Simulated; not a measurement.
**The complex V_K-H in KF (Fm-3m) at charge 0**

Wanted: the geometry of V_K-H at charge 0 in KF (Fm-3m), and the states that it brings. We take a cell of 54 host atoms with 1 K taken out and 1 H put in.

Calculated with an electronic-structure code; plane-wave PAW DFT, PBEsol; relaxation and single points of a defect supercell.

### Step 1. Starting point

The cell holds 54 atoms: 26 K, 27 F and 1 H. Cell: a = 11.262 Å, b = 11.262 Å, c = 11.262 Å, α = 60.0°, β = 60.0°, γ = 60.0°. It derives from KF (space group Fm-3m). Nearest the centre at fractional (0.667, 0.667, 0.333): H54 at 1.65 Å, F28 at 2.65 Å, F34 at 2.65 Å, F32 at 2.65 Å, F44 at 2.65 Å, F46 at 2.65 Å, F50 at 2.65 Å, K13 at 3.75 Å.

The host's dielectric constants go in as inputs: 2.02 for the electrons alone, 6.21 with the ions, from a response run on this crystal (DFPT, PBEsol) at that run's own cell.

The cell's shortest repeat is 11.3 Å.

### Step 2. Relaxing the atoms, PBEsol

Each atom starts 0.05 Å or so off its site in a random direction: a symmetric start keeps its symmetry, and would miss off-centre moves and Jahn–Teller distortions. Forces are taken at one point at (¼, ¼, ¼).

q0.relax/input.yaml reads:

```yaml
crystal:
  lattice:
    - [0.0, 7.9632402, 7.9632402]
    - [7.9632402, 0.0, 7.9632402]
    - [7.9632402, 7.9632402, 0.0]
  atoms:
    - { symbol: K, position: [0.0, 0.0, 0.0] }
    - { symbol: F, position: [0.16666667, 0.16666667, 0.16666667] }
    - { symbol: K, position: [0.0, 0.0, 0.33333333] }
    - { symbol: F, position: [0.16666667, 0.16666667, 0.5] }
    - { symbol: K, position: [0.0, 0.0, 0.66666667] }
    - { symbol: F, position: [0.16666667, 0.16666667, 0.83333333] }
    - { symbol: K, position: [0.0, 0.33333333, 0.0] }
    - { symbol: F, position: [0.16666667, 0.5, 0.16666667] }
    - { symbol: K, position: [0.0, 0.33333333, 0.33333333] }
    - { symbol: F, position: [0.16666667, 0.5, 0.5] }
    - { symbol: K, position: [0.0, 0.33333333, 0.66666667] }
    - { symbol: F, position: [0.16666667, 0.5, 0.83333333] }
    - { symbol: K, position: [0.0, 0.66666667, 0.0] }
    - { symbol: F, position: [0.16666667, 0.83333333, 0.16666667] }
    - { symbol: K, position: [0.0, 0.66666667, 0.33333333] }
    - { symbol: F, position: [0.16666667, 0.83333333, 0.5] }
    - { symbol: K, position: [0.0, 0.66666667, 0.66666667] }
    - { symbol: F, position: [0.16666667, 0.83333333, 0.83333333] }
    - { symbol: K, position: [0.33333333, 0.0, 0.0] }
    - { symbol: F, position: [0.5, 0.16666667, 0.16666667] }
    - { symbol: K, position: [0.33333333, 0.0, 0.33333333] }
    - { symbol: F, position: [0.5, 0.16666667, 0.5] }
    - { symbol: K, position: [0.33333333, 0.0, 0.66666667] }
    - { symbol: F, position: [0.5, 0.16666667, 0.83333333] }
    - { symbol: K, position: [0.33333333, 0.33333333, 0.0] }
    - { symbol: F, position: [0.5, 0.5, 0.16666667] }
    - { symbol: K, position: [0.33333333, 0.33333333, 0.33333333] }
    - { symbol: F, position: [0.5, 0.5, 0.5] }
    - { symbol: K, position: [0.33333333, 0.33333333, 0.66666667] }
    - { symbol: F, position: [0.5, 0.5, 0.83333333] }
    - { symbol: K, position: [0.33333333, 0.66666667, 0.0] }
    - { symbol: F, position: [0.5, 0.83333333, 0.16666667] }
    - { symbol: K, position: [0.33333333, 0.66666667, 0.33333333] }
    - { symbol: F, position: [0.5, 0.83333333, 0.5] }
    - { symbol: K, position: [0.33333333, 0.66666667, 0.66666667] }
    - { symbol: F, position: [0.5, 0.83333333, 0.83333333] }
    - { symbol: K, position: [0.66666667, 0.0, 0.0] }
    - { symbol: F, position: [0.83333333, 0.16666667, 0.16666667] }
    - { symbol: K, position: [0.66666667, 0.0, 0.33333333] }
    - { symbol: F, position: [0.83333333, 0.16666667, 0.5] }
    - { symbol: K, position: [0.66666667, 0.0, 0.66666667] }
    - { symbol: F, position: [0.83333333, 0.16666667, 0.83333333] }
    - { symbol: K, position: [0.66666667, 0.33333333, 0.0] }
    - { symbol: F, position: [0.83333333, 0.5, 0.16666667] }
    - { symbol: K, position: [0.66666667, 0.33333333, 0.33333333] }
    - { symbol: F, position: [0.83333333, 0.5, 0.5] }
    - { symbol: K, position: [0.66666667, 0.33333333, 0.66666667] }
    - { symbol: F, position: [0.83333333, 0.5, 0.83333333] }
    - { symbol: K, position: [0.66666667, 0.66666667, 0.0] }
    - { symbol: F, position: [0.83333333, 0.83333333, 0.16666667] }
    - { symbol: F, position: [0.83333333, 0.83333333, 0.5] }
    - { symbol: K, position: [0.66666667, 0.66666667, 0.66666667] }
    - { symbol: F, position: [0.83333333, 0.83333333, 0.83333333] }
    - { symbol: H, position: [0.562789, 0.562789, 0.437211] }
  host:
    repeats: [3, 3, 3]
    atoms:
      - { symbol: K, position: [0.0, 0.0, 0.0] }
      - { symbol: F, position: [0.5, 0.5, 0.5] }
basis:
  ecutwfc: 420
  xc_grid: 2
hamiltonian:
  xc: pbesol
  pseudopotentials: { kind: paw, paw: { folder: soft_1 }, xc_functional: pbe }
kpoints:
  mp_grid: { grid: [1, 1, 1], shift: [0.25, 0.25, 0.25] }
scf:
  occupations: { method: fixed }
  max_iter: 80
output:
  forces: true
  charged_corrections:
    epsilon: 2.02
    static_epsilon: 6.21
    defect_position: [0.666667, 0.666667, 0.333333]
relax:
  f_tol: 0.02
  max_steps: 80
  random_displacement: { amplitude: 0.05, seed: 6778 }
checkpoint:
  write: "../q0.relax.run"
  compress: false
  write_wavefunctions: true
  write_every: 100000
```

On the command line:

```sh
$ dft run input.yaml --threads 4 --pin off --max-ram 7536MiB --backend cpu --events-out ev --progress --plain --runs-dir out
```

Numbers of over 12 decimals in the logs are rounded to 6 here.

The log of the run:

```text
[... repeated set-up lines and file paths are left out, and long positions are rounded to six places ...]
Engine: dft, aarch64-unknown-linux-gnu
Pseudopotentials: kind: paw
Pseudopotential: K, paw, valence charge 9, recommended cutoff 420 eV (normal), soft_1/K.paw
Pseudopotential: F, paw, valence charge 7, recommended cutoff 420 eV (normal), soft_1/F.paw
Pseudopotential: H, paw, valence charge 1, recommended cutoff 420 eV (normal), soft_1/H.paw
Functional definition: PBEsol
  exchange = pbesol_x
  correlation = pbesol_c
Crystal: 54 atoms, lattice volume = 1009.949 Å³
Basis set: ecut = 420 eV, 19795 PW (Γ), exchange–correlation on 160×160×160 points (8 copies of the dense FFT grid, shifted against one another)
Bands: 266, of which v1, the nominal top of the filled ones, is band 212 counted from 1 (211 counted from 0)
Symmetry: 1 space group operations
k-points: 1
Non-local potential: K, projectors of the file, l = 0: 3, l = 1: 2, l = 2: 2
Non-local potential: F, projectors of the file, l = 0: 2, l = 1: 2, l = 2: 1
Non-local potential: H, projectors of the file, l = 0: 2, l = 1: 1
PAW form: soft (Blöchl's): semilocal exchange-correlation on the pseudo side does not see the compensation charge
PAW frozen core: K, regenerated for the run's functional, and the local potential with it (the file was generated under x = pbe(κ = 0.804, μ = 0.219515), c = pbe(β = 0.066725))
PAW frozen core: F, regenerated for the run's functional, and the local potential with it (the file was generated under x = pbe(κ = 0.804, μ = 0.219515), c = pbe(β = 0.066725))
PAW one-centre angular grid: K, 110 points (default); XC on 64 Gauss nodes
PAW one-centre angular grid: F, 110 points (default); XC on 64 Gauss nodes
PAW one-centre angular grid: H, 110 points (default); XC on 64 Gauss nodes
Initial density: superposition of atomic densities (chi_scale 0.1, normalization cell, long waves kept (reshape's long-wave potential 0.37 eV rms))
Initial wavefunctions: pseudopotential atomic-orbital guess
Functional: x = pbesol(κ = 0.804, μ = 0.123457), c = pbesol(β = 0.046)
SCF iter   1: F=—  HF=-61201.704539 eV  |F-HF|=—  |Δ(HF+E_count)|=         —  Δρ=2.07e-1  dr2=3.85e2  ethr=3.10e-3  ⟨swp⟩=14.0  Hψ=1089  notcnv=0  defer=51
preconditioner: auto → Resta (q_TF=auto, 2.361 Å⁻¹)  ε∞=3.2  [insulator: Δε(μ)=1.284 eV  Ē_g=15.131 eV  n_scr=228 (ndim 8)  ℏωp=22.5 eV  f_vac=0.007  ε∞_Penn≈3.2]
SCF iter   2: F=—  HF=-61127.158550 eV  |F-HF|=—  |Δ(HF+E_count)|=    7.45e1  Δρ=1.04e-1  dr2=6.14e1  ethr=3.10e-3  ⟨swp⟩=5.0  Hψ=590  notcnv=0  defer=52
SCF iter   3: F=—  HF=-61112.296348 eV  |F-HF|=—  |Δ(HF+E_count)|=    1.49e1  Δρ=2.45e-2  dr2=6.82e0  ethr=3.10e-3  ⟨swp⟩=4.0  Hψ=476  notcnv=0  defer=50
SCF iter   4: F=—  HF=-61111.144864 eV  |F-HF|=—  |Δ(HF+E_count)|=    1.15e0  Δρ=8.82e-3  dr2=9.04e-1  ethr=1.61e-3  ⟨swp⟩=4.0  Hψ=503  notcnv=0  defer=52
SCF iter   5: F=—  HF=-61111.095187 eV  |F-HF|=—  |Δ(HF+E_count)|=   4.97e-2  Δρ=3.64e-3  dr2=8.62e-2  ethr=2.13e-4  ⟨swp⟩=4.0  Hψ=481  notcnv=0  defer=52
SCF iter   6: F=—  HF=-61111.093465 eV  |F-HF|=—  |Δ(HF+E_count)|=   1.72e-3  Δρ=1.63e-3  dr2=2.12e-2  ethr=2.03e-5  ⟨swp⟩=3.0  Hψ=554  notcnv=0  defer=52
SCF iter   7: F=—  HF=-61111.093268 eV  |F-HF|=—  |Δ(HF+E_count)|=   1.97e-4  Δρ=3.83e-4  dr2=2.03e-3  ethr=4.99e-6  ⟨swp⟩=4.0  Hψ=408  notcnv=0  defer=52
SCF iter   8: F=—  HF=-61111.096004 eV  |F-HF|=—  |Δ(HF+E_count)|=   2.74e-3  Δρ=4.28e-4  dr2=1.12e-3  ethr=4.79e-7  ⟨swp⟩=3.0  Hψ=474  notcnv=0  defer=52
SCF iter   9: F=—  HF=-61111.095831 eV  |F-HF|=—  |Δ(HF+E_count)|=   1.73e-4  Δρ=5.62e-5  dr2=3.56e-5  ethr=2.65e-7  ⟨swp⟩=2.0  Hψ=406  notcnv=0  defer=52
SCF iter  10: F=-61111.095914 eV  HF=-61111.095909 eV  |F-HF|=4.76e-6  |Δ(HF+E_count)|=   7.84e-5  Δρ=1.90e-5  dr2=4.03e-6  ethr=2.36e-9  ⟨swp⟩=4.0  Hψ=853  notcnv=0
SCF 1 converged in 10 iterations: F = -61111.095914 eV  dr2 = 4.03e-6
  greatest PAW one-centre occupation: 0.987 electrons in one spin orbital (limit 2), on the K atom at site 44 (counted from 0), in its partial waves of l = 0
relax step   1: F+E_penalty+E_count = -61111.09591382 eV  Δ(F+E_penalty+E_count) = +0.000e0 eV  max|allowed force component| = 2.668e0 eV/Å  Δτ_max = 0.0000 Å  (10 SCF iters, dr2 threshold 1.00e-5 eV, accepted)
[... the SCF cycles and remarks between the steps are left out from here to the last step ...]
relax step   2: F+E_penalty+E_count = -61112.07541191 eV  Δ(F+E_penalty+E_count) = -9.795e-1 eV  max|allowed force component| = 1.541e0 eV/Å  Δτ_max = 0.1904 Å  (7 SCF iters, dr2 threshold 1.00e-4 eV, accepted)
relax step   3: F+E_penalty+E_count = -61112.23998196 eV  Δ(F+E_penalty+E_count) = -1.646e-1 eV  max|allowed force component| = 4.567e-1 eV/Å  Δτ_max = 0.1976 Å  (7 SCF iters, dr2 threshold 1.00e-4 eV, accepted)
relax step   4: F+E_penalty+E_count = -61112.31479839 eV  Δ(F+E_penalty+E_count) = -7.482e-2 eV  max|allowed force component| = 2.308e-1 eV/Å  Δτ_max = 0.1950 Å  (7 SCF iters, dr2 threshold 1.83e-5 eV, accepted)
relax step   5: F+E_penalty+E_count = -61112.35472951 eV  Δ(F+E_penalty+E_count) = -3.993e-2 eV  max|allowed force component| = 5.092e-2 eV/Å  Δτ_max = 0.1947 Å  (7 SCF iters, dr2 threshold 4.68e-6 eV, accepted)
relax step   6: F+E_penalty+E_count = -61112.37043225 eV  Δ(F+E_penalty+E_count) = -1.570e-2 eV  max|allowed force component| = 1.736e-1 eV/Å  Δτ_max = 0.1667 Å  (9 SCF iters, accepted)
relax step   7: F+E_penalty+E_count = -61112.39081429 eV  Δ(F+E_penalty+E_count) = -2.038e-2 eV  max|allowed force component| = 4.562e-1 eV/Å  Δτ_max = 0.1951 Å  (7 SCF iters, dr2 threshold 1.88e-6 eV, accepted)
relax step   8: F+E_penalty+E_count = -61112.44159342 eV  Δ(F+E_penalty+E_count) = -5.078e-2 eV  max|allowed force component| = 5.378e-1 eV/Å  Δτ_max = 0.1954 Å  (6 SCF iters, dr2 threshold 1.00e-4 eV, accepted)
relax step   9: F+E_penalty+E_count = -61112.55098890 eV  Δ(F+E_penalty+E_count) = -1.094e-1 eV  max|allowed force component| = 4.303e-1 eV/Å  Δτ_max = 0.1919 Å  (6 SCF iters, dr2 threshold 1.00e-4 eV, accepted)
relax step  10: F+E_penalty+E_count = -61112.70440811 eV  Δ(F+E_penalty+E_count) = -1.534e-1 eV  max|allowed force component| = 6.566e-1 eV/Å  Δτ_max = 0.1913 Å  (6 SCF iters, dr2 threshold 1.00e-4 eV, accepted)
relax step  11: F+E_penalty+E_count = -61112.78900499 eV  Δ(F+E_penalty+E_count) = -8.460e-2 eV  max|allowed force component| = 7.688e-1 eV/Å  Δτ_max = 0.1346 Å  (5 SCF iters, dr2 threshold 1.00e-4 eV, accepted)
relax step  12: F+E_penalty+E_count = -61112.87479815 eV  Δ(F+E_penalty+E_count) = -8.579e-2 eV  max|allowed force component| = 5.831e-1 eV/Å  Δτ_max = 0.1940 Å  (6 SCF iters, dr2 threshold 1.00e-4 eV, accepted)
relax step  13: F+E_penalty+E_count = -61112.87680234 eV  Δ(F+E_penalty+E_count) = -2.004e-3 eV  max|allowed force component| = 3.212e-1 eV/Å  Δτ_max = 0.1999 Å  (6 SCF iters, dr2 threshold 1.00e-4 eV, accepted)
relax step  14: F+E_penalty+E_count = -61112.91513008 eV  Δ(F+E_penalty+E_count) = -3.833e-2 eV  max|allowed force component| = 2.238e-1 eV/Å  Δτ_max = 0.1487 Å  (6 SCF iters, dr2 threshold 3.13e-5 eV, accepted)
relax step  15: F+E_penalty+E_count = -61112.92074987 eV  Δ(F+E_penalty+E_count) = -5.620e-3 eV  max|allowed force component| = 6.221e-2 eV/Å  Δτ_max = 0.0658 Å  (5 SCF iters, dr2 threshold 1.52e-5 eV, accepted)
relax step  16: F+E_penalty+E_count = -61112.92154813 eV  Δ(F+E_penalty+E_count) = -7.983e-4 eV  max|allowed force component| = 4.099e-3 eV/Å  Δτ_max = 0.0322 Å  (7 SCF iters, accepted)
relax step  17: F+E_penalty+E_count = -61112.92179454 eV  Δ(F+E_penalty+E_count) = -2.464e-4 eV  max|allowed force component| = 1.815e-2 eV/Å  Δτ_max = 0.0437 Å  (7 SCF iters, accepted)
relax step  18: F+E_penalty+E_count = -61112.92140377 eV  Δ(F+E_penalty+E_count) = +3.908e-4 eV  max|allowed force component| = 2.197e-2 eV/Å  Δτ_max = 0.0589 Å  (8 SCF iters, rejected (line search))
SCF iter   1: F=—  HF=-61112.923634 eV  |F-HF|=—  |Δ(HF+E_count)|=         —  Δρ=1.90e-3  dr2=1.22e-2  ethr=2.60e-5  ⟨swp⟩=5.0  Hψ=629  notcnv=0  defer=52
SCF iter   2: F=—  HF=-61112.920860 eV  |F-HF|=—  |Δ(HF+E_count)|=   2.77e-3  Δρ=9.33e-4  dr2=2.28e-3  ethr=2.88e-6  ⟨swp⟩=3.0  Hψ=472  notcnv=0  defer=52
SCF iter   3: F=—  HF=-61112.920547 eV  |F-HF|=—  |Δ(HF+E_count)|=   3.13e-4  Δρ=2.51e-4  dr2=2.82e-4  ethr=5.38e-7  ⟨swp⟩=3.0  Hψ=408  notcnv=0  defer=52
SCF iter   4: F=—  HF=-61112.920469 eV  |F-HF|=—  |Δ(HF+E_count)|=   7.89e-5  Δρ=6.93e-5  dr2=1.51e-5  ethr=6.66e-8  ⟨swp⟩=3.0  Hψ=335  notcnv=0  defer=49
SCF iter   5: F=—  HF=-61112.921950 eV  |F-HF|=—  |Δ(HF+E_count)|=   1.48e-3  Δρ=1.06e-5  dr2=1.20e-6  ethr=3.56e-9  ⟨swp⟩=3.0  Hψ=407  notcnv=0  defer=49
SCF iter   6: F=—  HF=-61112.921950 eV  |F-HF|=—  |Δ(HF+E_count)|=   7.31e-7  Δρ=4.27e-6  dr2=1.42e-7  ethr=2.82e-10  ⟨swp⟩=3.0  Hψ=406  notcnv=0  defer=49
SCF iter   7: F=-61112.921950 eV  HF=-61112.921950 eV  |F-HF|=4.63e-8  |Δ(HF+E_count)|=   7.06e-8  Δρ=3.48e-6  dr2=7.27e-8  ethr=2.36e-11  ⟨swp⟩=4.0  Hψ=773  notcnv=0
SCF 19 converged in 7 iterations: F = -61112.921950 eV  dr2 = 7.27e-8
relax step  19: F+E_penalty+E_count = -61112.92195034 eV  Δ(F+E_penalty+E_count) = -1.558e-4 eV  max|allowed force component| = 8.317e-3 eV/Å  Δτ_max = 0.0288 Å  (7 SCF iters, accepted)
NSCF: frozen V_eff on 1 k-points
the band table was solved once a step of the walk had ended and its energy, with any forces and stress, was formed, with the checks that follow a solve (1151 applications of the Hamiltonian). They found nothing against the state; [...]
SCF converged after 7 iterations
Free energy (F): -61112.921950 eV
Harris-Foulkes:  -61112.921950 eV  (|F-HF|=4.63e-8)
Internal energy: -61112.921950 eV  (E = F + TS)
E sigma→0 (E₀):  -61112.921950 eV
Fermi energy:    1.506857 eV
--- Per-component energies (eV) ---
  E_band       = -3352.636243
  E_kinetic    = 11993.035707
  E_local      = -30180.411915  (includes V_loc(G=0)·N_el)
  E_nonlocal   = 2711.624437
  E_hartree    = 10907.273900
  E_xc         = -5564.371618
  E_vxc        = -6962.417771  (∫ρ·V_xc dr)
  E_paw        = -25154.897014  (= ΣΔE_a)
  E_vpaw       = -2729.018121  (= ΣTr[D̂ρ^β])
  E_aug_tail   = 0.017941  (compensation charges beyond the density's cutoff)
  E_ewald      = -25829.144357
  E_core_change = 3.950969  (= ΣΔE_core)
  E_smearing   = -0.000000  (= −TS)
  E_closure    = -0.000000  (closes the sum)
  Σ components = -61112.921950   (vs F -61112.921950, Δ=0.00e0)
--- Forces (eV/Å), atoms counted from 1 ---
  atom   1  K     -0.00018630    -0.00025918     0.00005660
  atom   2  F      0.00019123    -0.00029081     0.00015597
  [... 25 atoms left out ...]
  atom  28  F     -0.00049070    -0.00285519     0.00004888
  [... 3 atoms left out ...]
  atom  32  F     -0.00005686    -0.00001548    -0.00032861
  atom  33  K     -0.00010591     0.00051129     0.00255614
  atom  34  F      0.00134001     0.00042423    -0.00055312
  [... 9 atoms left out ...]
  atom  44  F     -0.00113692     0.00027196    -0.00040240
  atom  45  K      0.00096374     0.00058876     0.00122136
  atom  46  F      0.00070341    -0.00754358    -0.00335391
  atom  47  K     -0.00014425     0.00149206    -0.00119915
  [... 2 atoms left out ...]
  atom  50  F     -0.00005369     0.00025935     0.00077472
  [... 3 atoms left out ...]
  atom  54  H     -0.00040600     0.00831703     0.00631484
  max |Σ_I F_I| component: 2.16e-5 eV/Å
--- Band table (eV) ---
  k-point 0: bands = ["-24.9161", "-24.8949", "-24.7505", "-24.7339", [... 258 left out ...] "11.8100", "11.8228", "11.8900", "12.0627"]
--- Relaxed structure (19 steps of the walk, 18 accepted, 0 SCFs on fresh bases) ---
  F+E_penalty+E_count = -61112.92195034 eV   max|allowed force component| = 8.317e-3 eV/Å
  atoms:
    - { symbol: K, position: [0.003390, 0.001844, -0.002456] }
    - { symbol: F, position: [0.162041, 0.165463, 0.167442] }
    [... 25 atoms left out ...]
    - { symbol: F, position: [0.563210, 0.517802, 0.481655] }
    [... 3 atoms left out ...]
    - { symbol: F, position: [0.483432, 0.845211, 0.154176] }
    - { symbol: K, position: [0.336686, 0.672713, 0.326665] }
    - { symbol: F, position: [0.483265, 0.850472, 0.512222] }
    [... 9 atoms left out ...]
    - { symbol: F, position: [0.846588, 0.487142, 0.148908] }
    - { symbol: K, position: [0.675605, 0.334358, 0.326900] }
    - { symbol: F, position: [0.768160, 0.517220, 0.482108] }
    - { symbol: K, position: [0.664956, 0.304088, 0.695291] }
    [... 2 atoms left out ...]
    - { symbol: F, position: [0.846230, 0.845242, 0.154135] }
    [... 3 atoms left out ...]
    - { symbol: H, position: [0.665397, 0.528012, 0.471392] }
```

Run time: 3.3 min. Hardware: 4 threads of Arm Neoverse V1, shared host; peak memory 1.8 GiB; 12 min of CPU time.

Relaxation path:

```tsv
step	energy less that of the first step (eV)	largest force component (eV/Å)
1	0.0000	2.6682
2	-0.9795	1.5413
3	-1.1441	0.4567
4	-1.2189	0.2308
5	-1.2588	0.0509
6	-1.2745	0.1736
7	-1.2949	0.4562
8	-1.3457	0.5378
9	-1.4551	0.4303
10	-1.6085	0.6566
11	-1.6931	0.7688
12	-1.7789	0.5831
13	-1.7809	0.3212
14	-1.8192	0.2238
15	-1.8248	0.0622
16	-1.8256	0.0041
17	-1.8259	0.0182
18	-1.8255	0.0220
19	-1.8260	0.0083
```

Relaxation step 18 was tried and not accepted.

The atoms that moved most (Å, from the sites as typed, ahead of the random displacement, the mean shift of all atoms taken out):

```tsv
atom	dx	dy	dz	length
H54	0.000	1.089	0.543	1.217
F46	0.000	-0.662	-0.379	0.763
F28	0.001	0.357	0.648	0.740
K47	0.000	0.214	-0.244	0.324
F44	-0.239	-0.037	0.006	0.242
F34	0.239	-0.037	0.006	0.242
F32	0.000	-0.232	-0.034	0.235
F50	0.000	0.002	0.200	0.200
```

The largest force component ends at 0.0083 eV/Å, within the tolerance of 0.02 eV/Å. The energy fell by 1.83 eV, counted from the randomly displaced start.

Neighbours of the ideal centre at the end:

```tsv
atom	distance (Å)
H54	1.558
F46	2.029
F28	2.041
F50	2.852
F32	2.886
F34	2.888
F44	2.898
K37	3.578
```

Neighbours of the added atoms: H54: F28 1.16, F46 1.16, K47 2.52 Å.

Among the atoms that came to bonding distance: F46–H54 1.16 Å (from 3.13).

(Part 1 of 2 ends here.)

[Logs are printed without paths, hosts, clocks, repeated set-up lines and the standing remarks that a program may print on its own settings, such as how far it seeks lower states.]

[Hosts, paths, dates, database ids (printed as entryN), source tags and the programs' standing remarks are cut or masked in the printed files.]

[A defect's name tells the site on which it was built; relaxed atoms can leave that site.]

[For some hosts the program warned that the k-mesh of the response run may be too coarse for force constants and the static dielectric constant; such warnings are not shown here.]
